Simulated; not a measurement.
# Collinear magnetic orders of EuNbO3

Wanted: the moments of EuNbO3 and the energy of each order that was tried.

Method: PBEsol with U = 6 eV on Eu f; plane-wave spin-polarised DFT, collinear, default PAW files, self-consistent single point.

Report form: the programs' logs are mostly left out.

The database entry behind the starting cell lists a temperature of 500 K, so it need not match the best structure at ambient conditions.

## (1) Starting point

It takes space group Pm-3m (No. 221, cubic). The conventional cell has a = 4.028 Å, b = 4.028 Å, c = 4.028 Å, α = 90.00°, β = 90.00°, γ = 90.00°. Nearest to Eu lie 12 O at 2.85 Å. Nearest to Nb lie 6 O at 2.01 Å. O has 2 Nb at 2.01 Å and 4 Eu at 2.85 Å nearest. Farther neighbours and most contacts between anions are not listed.

## (2) Run 1 (ferro +)

The first start has every moment pointing the same way.

Input file input.yaml:

```yaml
crystal:
  lattice:
    - [4.02753, 0.0, 0.0]
    - [0.0, 4.02753, 0.0]
    - [0.0, 0.0, 4.02753]
  atoms:
    - { symbol: Eu, position: [0.5, 0.5, 0.5], spin: 7.0 }
    - { symbol: Nb, position: [0.0, 0.0, 0.0] }
    - { symbol: O, position: [0.5, 0.0, 0.0] }
    - { symbol: O, position: [0.0, 0.5, 0.0] }
    - { symbol: O, position: [0.0, 0.0, 0.5] }
magnetization:
  spin_polarized: true
kpoints:
  mp_grid: { grid: [8, 8, 8] }
hamiltonian:
  xc: pbesol
  hubbard:
    sites: [{ species: Eu, l: f, u_eff: 6.0 }]
    projectors: ortho-atomic
scf:
  occupations: { method: fermi_dirac, width: 0.05 }
  lower_state_search: "off"
checkpoint:
  write: ground.run
  compress: false
  write_wavefunctions: false
  write_every: 100000
```

Started as:

```sh
$ dft run input.yaml --threads 4 --pin off --max-ram 8192MiB --backend cpu --events-out ev --progress --plain --runs-dir out
```

It took 3.1 s on 4 threads of Arm Neoverse V2, shared host; peak memory 0.52 GiB.

Site moment by atom:

```
atom  site moment (μB)
 Eu1              6.87
 Nb2              0.00
  O3             -0.01
  O4             -0.01
  O5             -0.01
```

The run ends ferromagnetic, with moments up to 6.87 μB.

## (3) Run 2 (antiferro q=(1/2,1/2,1/2) +−)

Wavevectors q are in fractions of the reciprocal vectors of the first cell as typed.

Opposed moments come next; the k mesh has the same density, so that energies compare.

The cell is doubled to 10 atoms to hold this order.

input.yaml, the sections that differ from step 2:

```yaml
crystal:
  lattice:
    - [8.05506, 0.0, 0.0]
    - [4.02753, 4.02753, 0.0]
    - [4.02753, 0.0, 4.02753]
  atoms:
    - { symbol: Eu, position: [0.75, 0.5, 0.5], spin: 7.0 }
    - { symbol: Eu, position: [0.25, 0.5, 0.5], spin: -7.0 }
    - { symbol: Nb, position: [0.0, 0.0, 0.0] }
    - { symbol: Nb, position: [0.5, 0.0, 0.0] }
    - { symbol: O, position: [0.25, 0.0, 0.0] }
    - { symbol: O, position: [0.75, 0.0, 0.0] }
    - { symbol: O, position: [0.75, 0.5, 0.0] }
    - { symbol: O, position: [0.25, 0.5, 0.0] }
    - { symbol: O, position: [0.75, 0.0, 0.5] }
    - { symbol: O, position: [0.25, 0.0, 0.5] }
kpoints:
  mp_grid: { grid: [4, 8, 8] }
output:
  write_density: true
  write_potential: true
  elf: true
  volumetric_format: npy
# magnetization, hamiltonian, scf, checkpoint: as in step 2
```

Run time: 5 s. Hardware: 4 threads; peak memory 0.84 GiB; 19 s of CPU time.

Site moment by atom:

```
atom  site moment (μB)
 Eu1              6.87
 Eu2             -6.87
 Nb3              0.00
 Nb4              0.00
  O5              0.00
  O6              0.00
  O7              0.00
  O8              0.00
  O9              0.00
 O10              0.00
```

The run ends antiferromagnetic, with moments up to 6.87 μB, 0.481 meV an atom above the first run in free energy.

## (4) Order 3, typed as antiferro q=(0,1/2,1/2) +−

The density is converged from the given moments; the state reached depends on that start.

The cell is doubled to 10 atoms to hold this order.

This run holds the same structure in another cell (a 8.055 → 4.028 Å, b 5.696 → 8.055 Å, α 60.0 → 45.0°, β 45.0 → 90.0°, γ 45.0 → 90.0°).

input.yaml, the sections that differ from step 3:

```yaml
crystal:
  lattice:
    - [4.02753, 0.0, 0.0]
    - [0.0, 8.05506, 0.0]
    - [0.0, 4.02753, 4.02753]
  atoms:
    - { symbol: Eu, position: [0.5, 0.0, 0.5], spin: 7.0 }
    - { symbol: Eu, position: [0.5, 0.5, 0.5], spin: -7.0 }
    - { symbol: Nb, position: [0.0, 0.0, 0.0] }
    - { symbol: Nb, position: [0.0, 0.5, 0.0] }
    - { symbol: O, position: [0.5, 0.0, 0.0] }
    - { symbol: O, position: [0.5, 0.5, 0.0] }
    - { symbol: O, position: [0.0, 0.25, 0.0] }
    - { symbol: O, position: [0.0, 0.75, 0.0] }
    - { symbol: O, position: [0.0, 0.75, 0.5] }
    - { symbol: O, position: [0.0, 0.25, 0.5] }
kpoints:
  mp_grid: { grid: [8, 4, 8] }
# magnetization, hamiltonian, scf, checkpoint: as in step 3
# output: removed
```

Elapsed: 9.7 s, on 4 threads; peak memory 1.1 GiB.

Site moment by atom:

```
atom  site moment (μB)
 Eu1              6.87
 Eu2             -6.87
 Nb3              0.00
 Nb4              0.00
  O5              0.00
  O6              0.00
  O7              0.00
  O8              0.00
  O9              0.00
 O10              0.00
```

The run ends antiferromagnetic, with moments up to 6.87 μB, 0.380 meV an atom above the first run in free energy.

## (5) Run 4 (antiferro q=(0,0,1/2) +−)

A self-consistent run from these starting moments shows which magnetic state they lead to.

The cell is doubled to 10 atoms to hold this order.

This run holds the same structure in another cell (b 8.055 → 4.028 Å, c 5.696 → 8.055 Å, α 45.0 → 90.0°).

input.yaml, the sections that differ from step 4:

```yaml
crystal:
  lattice:
    - [4.02753, 0.0, 0.0]
    - [0.0, 4.02753, 0.0]
    - [0.0, 0.0, 8.05506]
  atoms:
    - { symbol: Eu, position: [0.5, 0.5, 0.25], spin: 7.0 }
    - { symbol: Eu, position: [0.5, 0.5, 0.75], spin: -7.0 }
    - { symbol: Nb, position: [0.0, 0.0, 0.0] }
    - { symbol: Nb, position: [0.0, 0.0, 0.5] }
    - { symbol: O, position: [0.5, 0.0, 0.0] }
    - { symbol: O, position: [0.5, 0.0, 0.5] }
    - { symbol: O, position: [0.0, 0.5, 0.0] }
    - { symbol: O, position: [0.0, 0.5, 0.5] }
    - { symbol: O, position: [0.0, 0.0, 0.25] }
    - { symbol: O, position: [0.0, 0.0, 0.75] }
kpoints:
  mp_grid: { grid: [8, 8, 4] }
# magnetization, hamiltonian, scf, checkpoint: as in step 4
```

Elapsed: 10 s, on 4 threads; peak memory 1 GiB; 40 s of CPU time.

The run ends antiferromagnetic, with moments up to 6.87 μB, 0.252 meV an atom above the first run in free energy.

## (6) Energies of the orders

Lowest of the starts tried; no proof of the ground state. Ranking, by row:

```
                 typed order        final state  order kept  energy over the lowest (meV an atom)  energy (meV a magnetic atom)  largest moment (μB)  net moment (μB a cell)  atoms
                     ferro +      ferromagnetic         yes                                     0                             0                6.872                   7.012      5
    antiferro q=(0,0,1/2) +-  antiferromagnetic         yes                                 0.252                         1.259                 6.87                       0     10
  antiferro q=(0,1/2,1/2) +-  antiferromagnetic         yes                                  0.38                         1.899                 6.87                       0     10
antiferro q=(1/2,1/2,1/2) +-  antiferromagnetic         yes                                 0.481                         2.403                6.869                       0     10
```

## (7) Check by the couplings

Couplings from a run on the lowest state (constrained moments), the nearest shells, then any above a tenth of the largest J:

```
 pair  distance (Å)  mean J (meV)  range within the shell (meV)
Eu–Eu          4.03         0.184                             0
Eu–Eu          5.70        0.0471                             0
Eu–Eu          6.98        0.0187                             0
Eu–Eu          8.06       -0.0187                             0
Eu–Eu          9.01       0.00619                             0
```

With E = −Σ J e·e over ordered pairs, summed pair by pair out to 9.87 Å, the orders cost (meV a magnetic atom):

```
                 typed order  self-consistent  from the couplings
                     ferro +              0.0                 0.0
    antiferro q=(0,0,1/2) +-              1.3                 1.8
  antiferro q=(0,1/2,1/2) +-              1.9                 2.3
antiferro q=(1/2,1/2,1/2) +-              2.4                 2.8
```

## (8) Results

```json
{
  "lowest state found": "ferromagnetic (typed ferro +)",
  "largest site moment in that state": "6.87 μB",
  "net moment a cell in that state": "7.01 μB",
  "next state": "antiferromagnetic, 1.26 meV a magnetic atom higher"
}
```

**Reading.** Of the runs that finished, the ferromagnetic state from the start «ferro +» lies lowest, with moments up to 6.87 μB, 1.3 meV a magnetic atom below the next, an antiferromagnetic state. The two lowest states lie so close that the mesh, the functional or spin–orbit coupling could swap them. The moments on Eu change by no more than 1 % between the orders, so they keep their size. The couplings rank the orders as the self-consistent runs do; the largest miss is 0.530 meV, on an order at 1.26 meV.

**Limits.** Only free energies at a smearing of 0.05 eV are compared; with states at the Fermi level the differences shift at zero width. Only 4 distinct end states were reached, which is no proof of the ground state: further patterns and wavevectors are not in the ranking. The cell is a database entry; whether it is the phase that this substance takes at low temperature was not checked, so the results belong to this structure alone. The program's own search for lower states was off in the run that this rests on. The 4f shell is half filled, so it carries no orbital moment to first order.

[Logs and program files are shortened in this print: banners, set-up blocks, solver, clock and traceback lines can be left out without a mark of their own.]

[Logs are printed without paths, hosts, clocks, repeated set-up lines and the standing remarks that a program may print on its own settings, such as how far it seeks lower states.]

[Hosts, paths, dates, database ids (printed as entryN), source tags and the programs' standing remarks are cut or masked in the printed files.]

[Where a cell is said to come from a database of computed structures, the database is the Materials Project.]
